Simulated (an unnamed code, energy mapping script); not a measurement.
## Spin model of VCl2O monolayer from collinear orders

Wanted: the magnetic order of VCl2O monolayer, its couplings and an estimate of its ordering temperature, by PBE+U (4.16 eV).

Main program and level: unnamed code; PBE with U = 4.16 eV on V d, ortho-atomic projectors; plane waves, U on orthogonalised atomic orbitals unless named otherwise, collinear spin, no spin–orbit coupling.

### Step 1. The structure

The cell holds 4 atoms: 1 V, 2 Cl and 1 O. Cell: a = 3.740 Å, b = 3.503 Å, c = 18.310 Å, α = 90.0°, β = 90.0°, γ = 90.0°. It derives from VCl2O. one layer cut from the bulk crystal, unrelaxed, 15 A of vacuum. Vacuum lies along c.

The cell comes from a database of computed structures, and need not be the one that the compound takes in experiment.

A Hubbard U penalises fractional filling of the shell. It raises the cost of virtual hops to the neighbours, so couplings that rest on such hops usually weaken.

### Step 2. A first run with parallel moments

One run in the crystal's own cell, under PBEsol with U = 3.52 eV on V d, ortho-atomic projectors, shows which elements keep a moment. Transition or f elements with 0.3 μB or more enter the spin model; moments induced on other atoms do not.

input.yaml

```yaml
crystal:
  lattice:
    - [3.73957, 0.0, 0.0]
    - [0.0, 3.50306, 0.0]
    - [0.0, 0.0, 18.309677]
  atoms:
    - { symbol: V, position: [0.062003, 0.0, 0.5], spin: 2.0 }
    - { symbol: Cl, position: [0.004547, 0.5, 0.409619] }
    - { symbol: Cl, position: [0.004547, 0.5, 0.590381] }
    - { symbol: O, position: [0.513588, 0.0, 0.5] }
magnetization:
  spin_polarized: true
kpoints:
  mp_grid: { grid: [7, 7, 1] }
hamiltonian:
  xc: pbesol
  hubbard:
    sites: [{ species: V, l: d, u_eff: 3.52 }]
    projectors: ortho-atomic
scf:
  occupations: { method: fermi_dirac, width: 0.05 }
output:
  eigenvalues: true
```

On the command line:

```console
> dft run input.yaml --threads 4 --pin off --max-ram 8192MiB --backend cpu --events-out ev --progress --plain --runs-dir out
```

Numbers of over 12 decimals in the logs are rounded to 6 here.

The program printed:

```text
Engine: dft, aarch64-unknown-linux-gnu
Pseudopotentials: kind: paw
Pseudopotential: V, paw, valence charge 13, recommended cutoff 420 eV (normal), V.paw
Pseudopotential: Cl, paw, valence charge 7, recommended cutoff 420 eV (normal), Cl.paw
Pseudopotential: O, paw, valence charge 6, recommended cutoff 420 eV (normal), O.paw
Functional definition: PBEsol
  exchange = pbesol_x
  correlation = pbesol_c
Crystal: 4 atoms, lattice volume = 239.856 Å³
Basis set: ecut = 420 eV, 4703 PW (Γ)
Bands: 22, of which v1, the nominal top of the filled ones, is band 17 counted from 1 (16 counted from 0)
Symmetry: 4 space group operations
Space group: Pmm2 (ITA 25), of the structure as read, at distance tolerance 6.2e-5 Å
Magnetic group: BNS 25.57 (UNI 155), of the structure as read, at distance tolerance 6.2e-5 Å
k-points: 16 of 49 (time reversal used)
Non-local potential: V, projectors of the file, l = 0: 3, l = 1: 2, l = 2: 3, l = 3: 1
Non-local potential: Cl, projectors of the file, l = 0: 2, l = 1: 2, l = 2: 2
Non-local potential: O, projectors of the file, l = 0: 2, l = 1: 2, l = 2: 1
PAW form: soft (Blöchl's): semilocal exchange-correlation on the pseudo side does not see the compensation charge
PAW frozen core: V, regenerated for the run's functional, and the local potential with it (the file was generated under x = pbe(κ = 0.804, μ = 0.219515), c = pbe(β = 0.066725))
PAW frozen core: Cl, regenerated for the run's functional, and the local potential with it (the file was generated under x = pbe(κ = 0.804, μ = 0.219515), c = pbe(β = 0.066725))
PAW frozen core: O, regenerated for the run's functional, and the local potential with it (the file was generated under x = pbe(κ = 0.804, μ = 0.219515), c = pbe(β = 0.066725))
PAW one-centre angular grid: V, 590 points (default); XC on 64 Gauss nodes
PAW one-centre angular grid: Cl, 110 points (default); XC on 64 Gauss nodes
PAW one-centre angular grid: O, 110 points (default); XC on 64 Gauss nodes
Initial density: superposition of atomic densities (neutral atoms: chi_scale 0, normalization atom)
Starting moments: Σ|m| = 2 μB on 1 of 4 sites
Initial wavefunctions: pseudopotential atomic-orbital guess
Functional: x = pbesol(κ = 0.804, μ = 0.123457), c = pbesol(β = 0.046)
SCF iter   1: F=—  HF=-5570.384538 eV  |F-HF|=—  |Δ(HF+E_count)|=         —  Δρ=4.72e-2 (↑4.72e-2 ↓3.23e-2)  dr2=1.37e1  dr2_m=7.76e-1  M=1.000 μB ∫|m|=1.529 μB  β_m=0.30  ethr=3.10e-3  ⟨swp⟩=8.0  Hψ=3837  notcnv=0
preconditioner: auto → none  [metal: Δε(μ)=0.032 eV  Ē_g=9.836 eV  σ=0.050 eV  W_gap=0.16  n_scr=30 (ndim 8)  ℏωp=11.5 eV  f_vac=0.651  D(μ)=3.11/eV (n_scr^D=8)  sad-step TF]
[...]
iter 15 did not close the SCF: its close was put off for a magnetic moment that had not settled (scf_convergence_deferred on its scf_iter line)
SCF iter  15: F=-5568.623679 eV  HF=-5568.623679 eV  |F-HF|=9.13e-9  |Δ(HF+E_count)|=   3.74e-7  Δρ=4.65e-6 (↑4.41e-6 ↓4.65e-6)  dr2=6.90e-8  dr2_m=2.98e-8  M=1.000 μB ∫|m|=1.598 μB  β_m=0.89  ethr=3.03e-10  ⟨swp⟩=8.0  Hψ=2919  notcnv=0
iter 16 met the thresholds in force, and the SCF goes on: an eigenvalue changes by 0.27 meV, over its tolerance of 0.07 meV (output.eigenvalues, Limitations)
SCF iter  16: F=-5568.623680 eV  HF=-5568.623680 eV  |F-HF|=5.20e-9  |Δ(HF+E_count)|=   7.59e-8  Δρ=9.26e-7 (↑7.05e-7 ↓9.26e-7)  dr2=6.36e-9  dr2_m=2.94e-10  M=1.000 μB ∫|m|=1.598 μB  β_m=0.95  ethr=2.09e-10  ⟨swp⟩=1.0  Hψ=1939  notcnv=0
SCF iter  17: F=-5568.623680 eV  HF=-5568.623680 eV  |F-HF|=1.03e-10  |Δ(HF+E_count)|=  2.23e-10  Δρ=1.44e-7 (↑1.14e-7 ↓1.44e-7)  dr2=1.34e-10  dr2_m=1.35e-11  M=1.000 μB ∫|m|=1.598 μB  ethr=1.93e-11  ⟨swp⟩=1.0  Hψ=1865  notcnv=0
SCF 1 converged in 17 iterations: F = -5568.623680 eV  dr2 = 1.34e-10
[...]
SCF converged after 17 iterations
an eigenvalue changed by more than its tolerance at an iteration that met the thresholds in force, so the SCF went on 1 time: the last check found none over its tolerance
Magnetization: 1.0000 μB (17.0000 up, 16.0000 down)
Absolute magnetization: 1.5982 μB (∫|ρ↑−ρ↓|, with the PAW one-centre terms)
Spin contamination: 0.0499 ħ² per cell (⟨S²⟩ above its minimum at these occupations)
Per-site moments (μB) at R_I (Å): [(0.831568, 0.696603), (-0.036872, 0.997921), (-0.036872, 0.997921), (-0.167222, 0.696603)]
Free energy (F): -5568.623680 eV
Harris-Foulkes:  -5568.623680 eV  (|F-HF|=1.03e-10)
Internal energy: -5568.623680 eV  (E = F + TS)
E sigma→0 (E₀):  -5568.623680 eV
Fermi energy:    -3.310741 eV
--- Per-component energies (eV) ---
  E_band       = -616.310316
  E_kinetic    = 824.983393
  E_local      = -16272.759294  (includes V_loc(G=0)·N_el)
  E_nonlocal   = 58.801227
  E_hartree    = 7745.935715
  E_xc         = -411.070668
  E_vxc        = -496.710593  (∫ρ·V_xc dr)
  E_hubbard    = 2.911345  (on-site DFT+U / exact-exchange correction)
  E_vhub       = -0.002661  (the Hubbard potential's part of the band-sum identity)
  E_paw        = -2519.259217  (= ΣΔE_a)
  E_vpaw       = -222.495558  (= ΣTr[D̂ρ^β])
  E_aug_tail   = 0.002877  (compensation charges beyond the density's cutoff)
  E_ewald      = 5001.489110
  E_core_change = 0.341831  (= ΣΔE_core)
  E_smearing   = -0.000000  (= −TS)
  E_closure    = 0.000000  (closes the sum)
  Σ components = -5568.623680   (vs F -5568.623680, Δ=0.00e0)
--- Band table (eV; the first three rows and the last of 32) ---
  k-point 0 ↑: bands = [... 13 lower, -5.1855, -4.7233, -4.7184, -4.3094, -2.3975, -2.0325, -0.8884, -0.6995, ... 1 higher]
  k-point 1 ↑: bands = [... 13 lower, -5.0976, -4.5798, -4.5576, -4.3908, -2.3417, -2.0941, -0.8952, -0.8516, ... 1 higher]
  k-point 2 ↑: bands = [... 13 lower, -5.0081, -4.8589, -4.4562, -4.3588, -2.2372, -2.1791, -0.9348, -0.9106, ... 1 higher]
  k-point 15 ↓: bands = [... 13 lower, -5.7210, -5.1951, -4.4885, 0.0195, 0.0717, 0.0908, 0.2286, 1.5661, ... 1 higher]
Occupation matrices written to <dir>
```

It took 6.4 s on 4 threads of Arm Neoverse V2, shared host; peak memory 0.56 GiB; 24 s of CPU time.

Spin moment in the sphere by atom:

```csv
atom,spin moment in the sphere (μB)
V1,0.832
Cl2,-0.037
Cl3,-0.037
O4,-0.167
```

The run ends ferromagnetic; V carries the moments.

### Step 3. One set of occupation matrices for all orders

A corrected shell can settle in several orbital fillings. One parallel run, with an occupation width a fifth wider than the orders use, therefore is to supply the occupation matrices. All orders start from them.

input.yaml, the sections that differ from step 2:

```yaml
hamiltonian:
  xc: pbe
  hubbard:
    sites: [{ species: V, l: d, u_eff: 4.16 }]
    projectors: ortho-atomic
scf:
  occupations: { method: fermi_dirac, width: 0.036 }
# crystal, magnetization, kpoints, output: as in step 2
```

The program printed:

```text
[...]
Crystal: 4 atoms, lattice volume = 239.856 Å³
Basis set: ecut = 420 eV, 4703 PW (Γ)
Bands: 22, of which v1, the nominal top of the filled ones, is band 17 counted from 1 (16 counted from 0)
Symmetry: 4 space group operations
[...]
k-points: 16 of 49 (time reversal used)
[...]
Starting moments: Σ|m| = 2 μB on 1 of 4 sites
[...]
SCF iter   1: F=—  HF=-5641.236381 eV  |F-HF|=—  |Δ(HF+E_count)|=         —  Δρ=4.82e-2 (↑4.82e-2 ↓3.45e-2)  dr2=1.51e1  dr2_m=7.53e-1  M=1.000 μB ∫|m|=1.560 μB  β_m=0.30  ethr=3.10e-3  ⟨swp⟩=8.0  Hψ=3793  notcnv=0
[...]
SCF iter  18: F=-5639.376170 eV  HF=-5639.376170 eV  |F-HF|=2.57e-9  |Δ(HF+E_count)|=   2.51e-8  Δρ=6.40e-7 (↑6.40e-7 ↓6.29e-7)  dr2=3.77e-9  dr2_m=2.50e-10  M=1.000 μB ∫|m|=1.638 μB  ethr=2.82e-10  ⟨swp⟩=1.6  Hψ=2071  notcnv=0
SCF 1 converged in 18 iterations: F = -5639.376170 eV  dr2 = 3.77e-9
[...]
SCF converged after 18 iterations
Magnetization: 1.0000 μB (17.0000 up, 16.0000 down)
Absolute magnetization: 1.6383 μB (∫|ρ↑−ρ↓|, with the PAW one-centre terms)
[...]
Per-site moments (μB) at R_I (Å): [(0.850980, 0.696603), (-0.037585, 0.997921), (-0.037585, 0.997921), (-0.181571, 0.696603)]
Free energy (F): -5639.376170 eV
[...]
Internal energy: -5639.376170 eV  (E = F + TS)
E sigma→0 (E₀):  -5639.376170 eV
Fermi energy:    -3.298956 eV
[...]
--- Band table (eV; the first three rows and the last of 32) ---
  k-point 0 ↑: bands = [... 13 lower, -5.1531, -4.6938, -4.6916, -4.3265, -2.3684, -2.0076, -0.9375, -0.6147, ... 1 higher]
  k-point 1 ↑: bands = [... 13 lower, -5.0631, -4.6874, -4.5541, -4.3835, -2.3194, -2.0639, -0.8997, -0.8050, ... 1 higher]
  k-point 2 ↑: bands = [... 13 lower, -4.9690, -4.9683, -4.4499, -4.4333, -2.1995, -2.1633, -0.9568, -0.8437, ... 1 higher]
  k-point 15 ↓: bands = [... 13 lower, -5.6934, -5.1685, -4.4727, 0.0735, 0.1229, 0.1918, 0.4779, 1.5973, ... 1 higher]
Occupation matrices written to <dir>
```

Wall time 6.4 s (4 threads); peak memory 0.55 GiB.

This step gave:

```
final state                       : ferromagnetic
electrons in the corrected shells : 3.270 e
largest moment                    : 0.851 μB
```

### Step 4. Parallel start in cell A (8 atoms)

Each cell gets its own parallel run on the same mesh, so that most of the mesh error cancels in the differences.

input.yaml

```yaml
crystal:
  lattice:
    - [3.73957, 0.0, 0.0]
    - [0.0, 7.00612, 0.0]
    - [0.0, 0.0, 18.309677]
  atoms:
    - { symbol: V, position: [0.062003, 0.0, 0.5], spin: 2.0 }
    - { symbol: V, position: [0.062003, 0.5, 0.5], spin: 2.0 }
    - { symbol: Cl, position: [0.004547, 0.25, 0.409619] }
    - { symbol: Cl, position: [0.004547, 0.75, 0.409619] }
    - { symbol: Cl, position: [0.004547, 0.25, 0.590381] }
    - { symbol: Cl, position: [0.004547, 0.75, 0.590381] }
    - { symbol: O, position: [0.513588, 0.0, 0.5] }
    - { symbol: O, position: [0.513588, 0.5, 0.5] }
magnetization:
  spin_polarized: true
kpoints:
  mp_grid: { grid: [7, 4, 1] }
hamiltonian:
  xc: pbe
  hubbard:
    sites:
      - { species: V, l: d, u_eff: 4.16 }
      - { site: 0, l: d, u_eff: 4.16, starting_ns: [{ spin: up, occupation_matrix: v1_major }, { spin: down, occupation_matrix: v1_minor }] }
      - { site: 1, l: d, u_eff: 4.16, starting_ns: [{ spin: up, occupation_matrix: v1_major }, { spin: down, occupation_matrix: v1_minor }] }
    projectors: ortho-atomic
    occupation_matrices:
      v1_major:
        matrix:
          - [0.844, 0.0, 0.0, 0.266, 0.0]
          - [0.0, 0.31, 0.0, 0.0, 0.0]
          - [0.0, 0.0, 0.295, 0.0, 0.0]
          - [0.266, 0.0, 0.0, 0.522, 0.0]
          - [0.0, 0.0, 0.0, 0.0, 0.322]
      v1_minor:
        matrix:
          - [0.107, 0.0, 0.0, -0.11, 0.0]
          - [0.0, 0.187, 0.0, 0.0, 0.0]
          - [0.0, 0.0, 0.245, 0.0, 0.0]
          - [-0.11, 0.0, 0.0, 0.249, 0.0]
          - [0.0, 0.0, 0.0, 0.0, 0.19]
scf:
  occupations: { method: fermi_dirac, width: 0.03 }
output:
  eigenvalues: true
  write_density: true
  write_potential: true
  elf: true
  volumetric_format: npy
```

The program printed:

```text
[...]
Crystal: 8 atoms, lattice volume = 479.711 Å³
Basis set: ecut = 420 eV, 9371 PW (Γ)
Bands: 43, of which v1, the nominal top of the filled ones, is band 33 counted from 1 (32 counted from 0)
Symmetry: 8 space group operations
[...]
k-points: 12 of 28 (time reversal used)
[...]
Starting moments: Σ|m| = 4 μB on 2 of 8 sites
[...]
SCF iter   1: F=—  HF=-11284.378419 eV  |F-HF|=—  |Δ(HF+E_count)|=         —  Δρ=5.32e-2 (↑5.32e-2 ↓3.34e-2)  dr2=3.08e1  dr2_m=2.08e0  M=2.000 μB ∫|m|=2.620 μB  β_m=0.30  ethr=3.10e-3  ⟨swp⟩=9.0  Hψ=4607  notcnv=0
[...]
SCF iter  16: F=-11278.752296 eV  HF=-11278.752296 eV  |F-HF|=3.41e-8  |Δ(HF+E_count)|=   3.10e-7  Δρ=2.36e-6 (↑2.36e-6 ↓1.35e-6)  dr2=4.73e-8  dr2_m=5.41e-9  M=2.000 μB ∫|m|=3.277 μB  ethr=1.52e-10  ⟨swp⟩=12.7  Hψ=3790  notcnv=0
SCF 1 converged in 16 iterations: F = -11278.752296 eV  dr2 = 4.73e-8
[...]
WARN: The output density's exchange-correlation potential varies sharply where the density is thin. Do not read a vacuum level from v_tot or v_xc, or from such a field of the output density. On a cell that repeats whose density bears no net charge and no dipole along the vacuum's axis use v_es (v_loc + v_h of the components); under efield.dipole_correction with no amplitude use v_es + v_field, which holds any externa [...]
SCF converged after 16 iterations
Magnetization: 2.0000 μB (34.0000 up, 32.0000 down)
Absolute magnetization: 3.2765 μB (∫|ρ↑−ρ↓|, with the PAW one-centre terms)
[...]
Per-site moments (μB) at R_I (Å): [(0.850967, 0.696603), (0.850967, 0.696603), (-0.037568, 0.997921), (-0.037568, 0.997921), (-0.037568, 0.997921), (-0.037568, 0.997921), (-0.181584, 0.696603), (-0.181584, 0.696603)]
Free energy (F): -11278.752296 eV
[...]
Internal energy: -11278.752296 eV  (E = F + TS)
E sigma→0 (E₀):  -11278.752296 eV
Fermi energy:    -3.306529 eV
[...]
--- Specified on-site occupations, and those of the state reported ---
  electrons in the specified blocks: 6.5420 specified, 6.5390 found
  site 0 (l=d) ↑: largest change of an orbital's occupation 0.0005; electrons 2.2930 specified, 2.2923 found; spectral distance 0.0008
[...]
site 1 (l=d) ↓: largest change of an orbital's occupation 0.0004; electrons 0.9780 specified, 0.9772 found; spectral distance 0.0007
[...]
--- Band table (eV; the first three rows and the last of 24) ---
  k-point 0 ↑: bands = [... 29 lower, -4.6938, -4.6917, -4.6769, -4.3265, -4.2845, -2.4216, -2.3684, -2.0076, ... 6 higher]
  k-point 1 ↑: bands = [... 29 lower, -4.6764, -4.5777, -4.5504, -4.3748, -4.3578, -2.3321, -2.3237, -2.0619, ... 6 higher]
  k-point 2 ↑: bands = [... 29 lower, -4.8760, -4.4565, -4.4565, -4.4262, -4.4262, -2.2077, -2.2077, -2.1564, ... 6 higher]
  k-point 11 ↓: bands = [... 29 lower, -4.9080, -4.7508, -4.7508, -0.2308, -0.2308, 0.1147, 0.1147, 0.1973, ... 6 higher]
Occupation matrices written to <dir>
```

Wall time 19 s (4 threads); peak memory 1.2 GiB.

Spin moment in the sphere by atom:

```csv
atom,spin moment in the sphere (μB)
V1,0.851
V2,0.851
Cl3,-0.038
Cl4,-0.038
Cl5,-0.038
Cl6,-0.038
O7,-0.182
O8,-0.182
```

The run ends ferromagnetic.

Spin density in the ca plane at fractional y = 0.000, with atoms of V and O within 0.2 Å of it.

Ten even steps from '0' (-0.3 e/Å³) to '9' (1.3 e/Å³), each cell a mean:
```
11111111111111111111222221111111111111111111
11111111111111111111111111111111111111111111
11111111111111111111111111111111111111111111
11111111111111111111100011111111111111111111
11111111111111111111100111111111111111111111
11111111111111111111111111111111111111111111
11111111111111111112355421111111111111111111
11111111111111111112589731111111111111111111
```
Columns run along c (18.3 Å), rows up along a (3.7 Å). Atoms in or near the plane, at fractional coordinates: V at (0.50, 0.06), O at (0.50, 0.51).

ELF in the ca plane at fractional y = 0.000, with atoms of V and O within 0.2 Å of it. It is the smooth field of the valence electrons, not physical close to the nuclei.

Ten even steps from '0' (0.00) to '9' (0.80), each cell a mean:
```
00000000000000000000268410000000000000000000
00000000000000000000133210000000000000000000
00000000000000000002799940000000000000000000
00000000000000000005986972000000000000000000
00000000000000000004998971000000000000000000
00000000000000000001345420000000000000000000
00000000000000000001488620000000000000000000
00000000000000000001798941000000000000000000
```
Columns run along c (18.3 Å), rows up along a (3.7 Å). Atoms in or near the plane, at fractional coordinates: V at (0.50, 0.06), O at (0.50, 0.51).

(Part 1 of 3 ends here.)

[Logs and program files are shortened in this print: banners, set-up blocks, solver, clock and traceback lines can be left out without a mark of their own.]

[Logs are printed without paths, hosts, clocks, repeated set-up lines and the standing remarks that a program may print on its own settings, such as how far it seeks lower states.]

[Hosts, paths, dates, database ids (printed as entryN), source tags and the programs' standing remarks are cut or masked in the printed files.]

[Where a cell is said to come from a database of computed structures, the database is the Materials Project.]
